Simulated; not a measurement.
# V_O in ZrO2 (P2_1/c), charge +1, part 2 of 2

How does the lattice of ZrO2 (P2_1/c) respond to V_O at charge +1, and which states lie at the filling edge? The model is a cell of 192 host atoms with 1 O taken out.

Plane-wave PAW DFT, PBEsol; relaxation and single points of a defect supercell at fixed charge in a uniform background.

So far. Step 3 (Single point on the relaxed structure): The largest moments in the atoms' spheres: Zr96 0.07, Zr79 0.06, Zr30 0.04, O85 0.01, O35 0.01, O39 0.01 μB.

### 4. Levels and charges at this geometry

Level of this step: plane-wave PAW DFT, PBEsol; single point of a supercell at fixed charge in a uniform background; PAW set soft_1.

The energy is taken again at one point at (¼, ¼, ¼), on the same structure. This run also reports how far each state near the gap is spread, and the spin density at the nuclei.

The sampling is now one point at (¼, ¼, ¼).

File qp1_M1.quarter/input.yaml:

```yaml
crystal:
  checkpoint: "../qp1_M1.relax.run"
  host: checkpoint
total_charge: 1
basis:
  ecutwfc: 420
  xc_grid: 2
hamiltonian:
  xc: pbesol
  pseudopotentials: { kind: paw, paw: { folder: soft_1 }, xc_functional: pbe }
kpoints:
  mp_grid: { grid: [1, 1, 1], shift: [0.25, 0.25, 0.25] }
magnetization:
  spin_polarized: true
  initial_magnetization: 1
  spin_locking: { lock_magnetization: hard }
scf:
  occupations: { method: fixed }
  max_iter: 100
output:
  forces: true
  charged_corrections:
    epsilon: [[5.4, 0.0, 0.17], [0.0, 5.46, 0.0], [0.17, 0.0, 5.07]]
    static_epsilon: [[23.33, 0.0, 1.23], [0.0, 21.49, 0.0], [1.23, 0.0, 17.1]]
    defect_position: [0.483723, 0.43695, 0.598039]
  eigenvalues: true
  eigenstates: { localisation: true }
  efg: {}
checkpoint:
  read: "../qp1_M1.relax.run"
  write: "../qp1_M1.quarter.run"
  compress: false
  write_wavefunctions: false
  write_every: 100000
```

The run is started by

```console
$ dft run input.yaml --threads 32 --pin off --max-ram 84787MiB --backend cuda --events-out ev --progress --plain --runs-dir out --max-vram 78GiB
```

Numbers of over 12 decimals in the logs are rounded to 6 here.

What it wrote:

```text
[...]
Zr: output.efg is read without spin–orbit coupling, which moves field gradients at and beside such atoms by some per cent and up to a factor of two; PAW files take it under magnetization.noncollinear and magnetization.spin_orbit
[...]
GPU FFT provider: cuFFT
GPU libraries: cuBLAS 13.8.1, cuFFT 12.4.0, cuSOLVER 12.3.2
[...]
Crystal: 191 atoms, lattice volume = 2232.613 Å³
Basis set: ecut = 420 eV, 43657 PW (Γ), exchange–correlation on 200×180×200 points (8 copies of the dense FFT grid, shifted against one another)
Bands: 956, of which v1, the nominal top of the filled ones, is band 765 counted from 1 (764 counted from 0)
Symmetry: 1 space group operations
[...]
k-points: 1
[...]
GPU buffer pool allocated for 900000 grid points (all kernels)
[...]
iter 1 solved again at ethr=2.40e-8 eV; its pass at ethr=3.10e-3 eV (dr2=3.67e-4 eV) is discarded
[...]
SCF iter   5: F=-335820.480805 eV  HF=-335820.480805 eV  |Δ(HF+E_count)|=   2.37e-8  Δρ=3.86e-7 (↑3.86e-7 ↓3.82e-7)  dr2=1.14e-8  dr2_m=1.45e-10  M=1.000 μB ∫|m|=1.040 μB  Hψ=3451
SCF 1 converged in 5 iterations: F = -335820.480805 eV  dr2 = 1.14e-8
[...]
SCF converged after 5 iterations
Magnetization: 1.0000 μB (765.0000 up, 764.0000 down)
Absolute magnetization: 1.0451 μB (∫|ρ↑−ρ↓|, with the PAW one-centre terms)
[...]
Per-site moments (μB) at R_I (Å): [(6.6933686256433225e-6, 0.848536), (5.237199177622595e-5, 0.844179), (1.182560667785214e-5, 0.845642), [... 6 left out ...]
Free energy (F): -335820.480805 eV
[...]
Internal energy: -335820.480805 eV  (E = F + TS)
E sigma→0 (E₀):  -335820.480805 eV
Fermi energy:    12.854461 (↑ 12.854461, ↓ 10.370850) eV
[...]
--- Forces (eV/Å), atoms counted from 1 ---
  atom   1  Zr    -0.00345245     0.00191996     0.00284802
  atom   2  Zr    -0.00350824    -0.00445522     0.00053612
  [... 4 atoms left out ...]
  [... 185 more lines of this table ...]
  max |Σ_I F_I| component: 3.06e-5 eV/Å
--- PAW observables at the nuclei: V_zz in 10²¹ V/m², potentials from the cell's mean, atoms counted from 1 ---
  [...]
--- Band table (eV) ---
[...]
```

Elapsed: 12 s, on 1 × NVIDIA GB200 with 32 threads of Arm Neoverse V2, shared host; peak memory 2.8 GiB; 3.2 min of CPU time.

The column dr2 measures how far the density is from self-consistency, as an energy; F and HF (Harris–Foulkes) agree once it is small.

Under PBEsol at one point at (¼, ¼, ¼) the largest force component on this structure is 0.02 eV/Å.

From eigenstates.tsv, first k-point; energies on the run's zero. The participation number counts the atoms that a state is spread over, of 191; bands count from 0.

| spin | band | energy (eV) | occupation | participation | largest share on | share |
| --- | --- | --- | --- | --- | --- | --- |
| down | 758 | 10.115 | 1.00 | 114.8 | O106 | 0.02 |
| down | 759 | 10.134 | 1.00 | 79.9 | O167 | 0.02 |
| down | 760 | 10.169 | 1.00 | 49.3 | O93 | 0.05 |
| down | 761 | 10.204 | 1.00 | 54.2 | O191 | 0.03 |
| down | 762 | 10.310 | 1.00 | 50.4 | O153 | 0.04 |
| down | 763 | 10.371 | 1.00 | 56.9 | O94 | 0.03 |
| down | 764 | 13.847 | 0.00 | 9.9 | Zr96 | 0.20 |
| down | 765 | 14.080 | 0.00 | 134.9 | Zr28 | 0.01 |
| down | 766 | 14.175 | 0.00 | 115.0 | Zr73 | 0.02 |
| down | 767 | 14.196 | 0.00 | 114.5 | Zr96 | 0.03 |
| down | 768 | 14.286 | 0.00 | 111.5 | Zr30 | 0.04 |
| up | 759 | 10.133 | 1.00 | 79.8 | O167 | 0.03 |
| up | 760 | 10.168 | 1.00 | 48.9 | O93 | 0.05 |
| up | 761 | 10.203 | 1.00 | 53.5 | O191 | 0.03 |
| up | 762 | 10.309 | 1.00 | 49.6 | O153 | 0.04 |
| up | 763 | 10.370 | 1.00 | 56.2 | O94 | 0.03 |
| up | 764 | 12.854 | 1.00 | 8.5 | Zr96 | 0.22 |
| up | 765 | 14.071 | 0.00 | 132.1 | Zr96 | 0.02 |
| up | 766 | 14.166 | 0.00 | 106.6 | Zr30 | 0.03 |
| up | 767 | 14.182 | 0.00 | 104.5 | Zr96 | 0.04 |
| up | 768 | 14.260 | 0.00 | 59.3 | Zr30 | 0.09 |
| up | 769 | 14.302 | 0.00 | 69.9 | Zr96 | 0.06 |

Under PBEsol at one point at (¼, ¼, ¼), the highest filled state is spin up, spread over 9 of 191 atoms, and the lowest empty one, 0.99 eV above it, is spin down, spread over 10 of 191 atoms.

The largest moments in the atoms' spheres: Zr96 0.07, Zr79 0.06, Zr30 0.04, O85 0.01, O35 0.01, O39 0.01 μB.

Isotropic hyperfine couplings from the contact spin densities (Fermi contact term with core polarisation, no dipolar part), the largest:

```
 atom  isotope  distance from the centre (Å)  contact spin density (e/Å³)  A (MHz)
 Zr96     91Zr                          2.16                         1.26    -77.8
 Zr30     91Zr                          2.16                         1.02    -63.3
 Zr79     91Zr                          2.23                        0.532    -32.9
  O39      17O                          4.25                        0.157    -14.1
Zr170     91Zr                          4.25                        0.126     -7.8
Zr146     91Zr                          4.54                       0.0979     -6.1
  O35      17O                          2.66                       0.0622     -5.6
  O63      17O                          4.21                       0.0615     -5.5
 O178      17O                          2.75                       0.0527     -4.7
  O85      17O                          2.37                       0.0431     -3.9
```

### 5. Single point

Defect states can disperse in a cell of this size, so the energy is taken again at a 2×2×2 shifted mesh, on the relaxed structure.

The sampling is now a 2×2×2 shifted mesh.

qp1_M1.mesh/input.yaml, as its differences from qp1_M1.quarter/input.yaml of step 4:

```diff
@@ -11,3 +11,3 @@
 kpoints:
-  mp_grid: { grid: [1, 1, 1], shift: [0.25, 0.25, 0.25] }
+  mp_grid: { grid: [2, 2, 2], shift: [0.5, 0.5, 0.5] }
 magnetization:
@@ -26,7 +26,5 @@
   eigenvalues: true
-  eigenstates: { localisation: true }
-  efg: {}
 checkpoint:
   read: "../qp1_M1.relax.run"
-  write: "../qp1_M1.quarter.run"
+  write: "../qp1_M1.mesh.run"
   compress: false
```

What it wrote:

```text
[...]
GPU FFT provider: cuFFT
GPU libraries: cuBLAS 13.8.1, cuFFT 12.4.0, cuSOLVER 12.3.2
[...]
Crystal: 191 atoms, lattice volume = 2232.613 Å³
Basis set: ecut = 420 eV, 43657 PW (Γ), exchange–correlation on 200×180×200 points (8 copies of the dense FFT grid, shifted against one another)
Bands: 956, of which v1, the nominal top of the filled ones, is band 765 counted from 1 (764 counted from 0)
Symmetry: 1 space group operations
[...]
k-points: 4 of 8 (time reversal used)
[...]
GPU buffer pool allocated for 900000 grid points (all kernels)
[...]
SCF iter   5: F=-335820.457895 eV  HF=-335820.457895 eV  |Δ(HF+E_count)|=   4.43e-8  Δρ=6.32e-7 (↑6.32e-7 ↓6.25e-7)  dr2=3.16e-8  dr2_m=3.29e-10  M=1.000 μB ∫|m|=1.039 μB  Hψ=35859
SCF 1 converged in 5 iterations: F = -335820.457895 eV  dr2 = 3.16e-8
[...]
SCF converged after 5 iterations
Magnetization: 1.0000 μB (765.0000 up, 764.0000 down)
Absolute magnetization: 1.0441 μB (∫|ρ↑−ρ↓|, with the PAW one-centre terms)
[...]
Per-site moments (μB) at R_I (Å): [(1.0583998433766985e-5, 0.848536), (5.999295949295855e-5, 0.844179), (1.1345421297141095e-5, 0.845642), [... 6 left out ...]
Free energy (F): -335820.457895 eV
[...]
Internal energy: -335820.457895 eV  (E = F + TS)
E sigma→0 (E₀):  -335820.457895 eV
Fermi energy:    12.855986 (↑ 12.855986, ↓ 10.371189) eV
[...]
--- Forces (eV/Å), atoms counted from 1 ---
  atom   1  Zr    -0.00488055     0.00174783     0.00029455
  atom   2  Zr    -0.00550184    -0.00460058    -0.00155988
  [... 4 atoms left out ...]
  [... 185 more lines of this table ...]
  max |Σ_I F_I| component: 3.52e-5 eV/Å
[...]
--- Band table (eV; the first three rows and the last of 8) ---
[...]
```

Wall time 10 s (1 × NVIDIA GB200 with 32 threads); peak memory 3.1 GiB.

Under PBEsol at a 2×2×2 shifted mesh the largest force component on this structure is 0.02 eV/Å. Filled and empty levels lie 0.99 eV apart.

The largest moments in the atoms' spheres: Zr96 0.07, Zr79 0.06, Zr30 0.04, O85 0.01, O35 0.01, O39 0.01 μB.

From the caveats of place-levels on the PBEsol run of this state at a 2×2×2 shifted mesh, each cut to its opening words:

- charge +1 (1 μB): how wide its charge is, is not read beside other atoms or cores, and a band state would take no correction
- charge +1 (1 μB): flagged: stability check not made

### 6. Results

```yaml
charge: +1
total_moment: 1.00 μB, locked in the input
energy_gained_in_the_first_finished_relaxation_of_this_state_as_set_up: 3.57 eV, from the randomly displaced start
largest_displacement_from_the_ideal_sites: 0.18 Å
atoms_nearest_to_the_centre: Zr 2.16, Zr 2.16, Zr 2.23, O 2.37, O 2.51, O 2.66 Å
correction_by_place_levels_image_charge_and_alignment_pbesol: 0.03 eV
largest_moment_in_an_atom_s_sphere: 0.07 μB on Zr96, 2.2 Å from the centre
highest_filled_state_at_the_first_k_point: spin up, spread over 9 of 191 atoms
lowest_empty_state_at_the_first_k_point: 0.99 eV above it, spin down, spread over 10 of 191 atoms
largest_moment_in_an_atom_s_sphere: 0.07 μB on Zr96, 2.2 Å from the centre
largest_contact_hyperfine_coupling: -78 MHz (91Zr, Zr96)
largest_moment_in_an_atom_s_sphere: 0.07 μB on Zr96, 2.2 Å from the centre
```

At charge +1 the cell relaxes by 3.57 eV from its start (a figure that depends in part on that start) in its first finished relaxation; after the last one (PBEsol) atoms stand up to 0.18 Å from the ideal sites; at the first k-point the highest filled state is spread over 9 of 191 atoms and the lowest empty one lies 0.99 eV above it. place-levels (PBEsol) holds charge +1 at 1 μB, and puts (+1/0) at 3.03 eV above the valence top, with a gap of 3.60 eV. The energy fell by 3.567 eV from the randomly displaced start; against the sites as typed, O85 ends farthest off, by 0.18 Å, once the mean shift is taken out. What this leaves open: PBEsol makes the gap too small and tends to spread out bound carriers.

[Logs are printed without paths, hosts, clocks, repeated set-up lines and the standing remarks that a program may print on its own settings, such as how far it seeks lower states.]

[Hosts, paths, dates, database ids (printed as entryN), source tags and the programs' standing remarks are cut or masked in the printed files.]

[A defect's name tells the site on which it was built; relaxed atoms can leave that site.]

[For some hosts the program warned that the k-mesh of the response run may be too coarse for force constants and the static dielectric constant; such warnings are not shown here.]
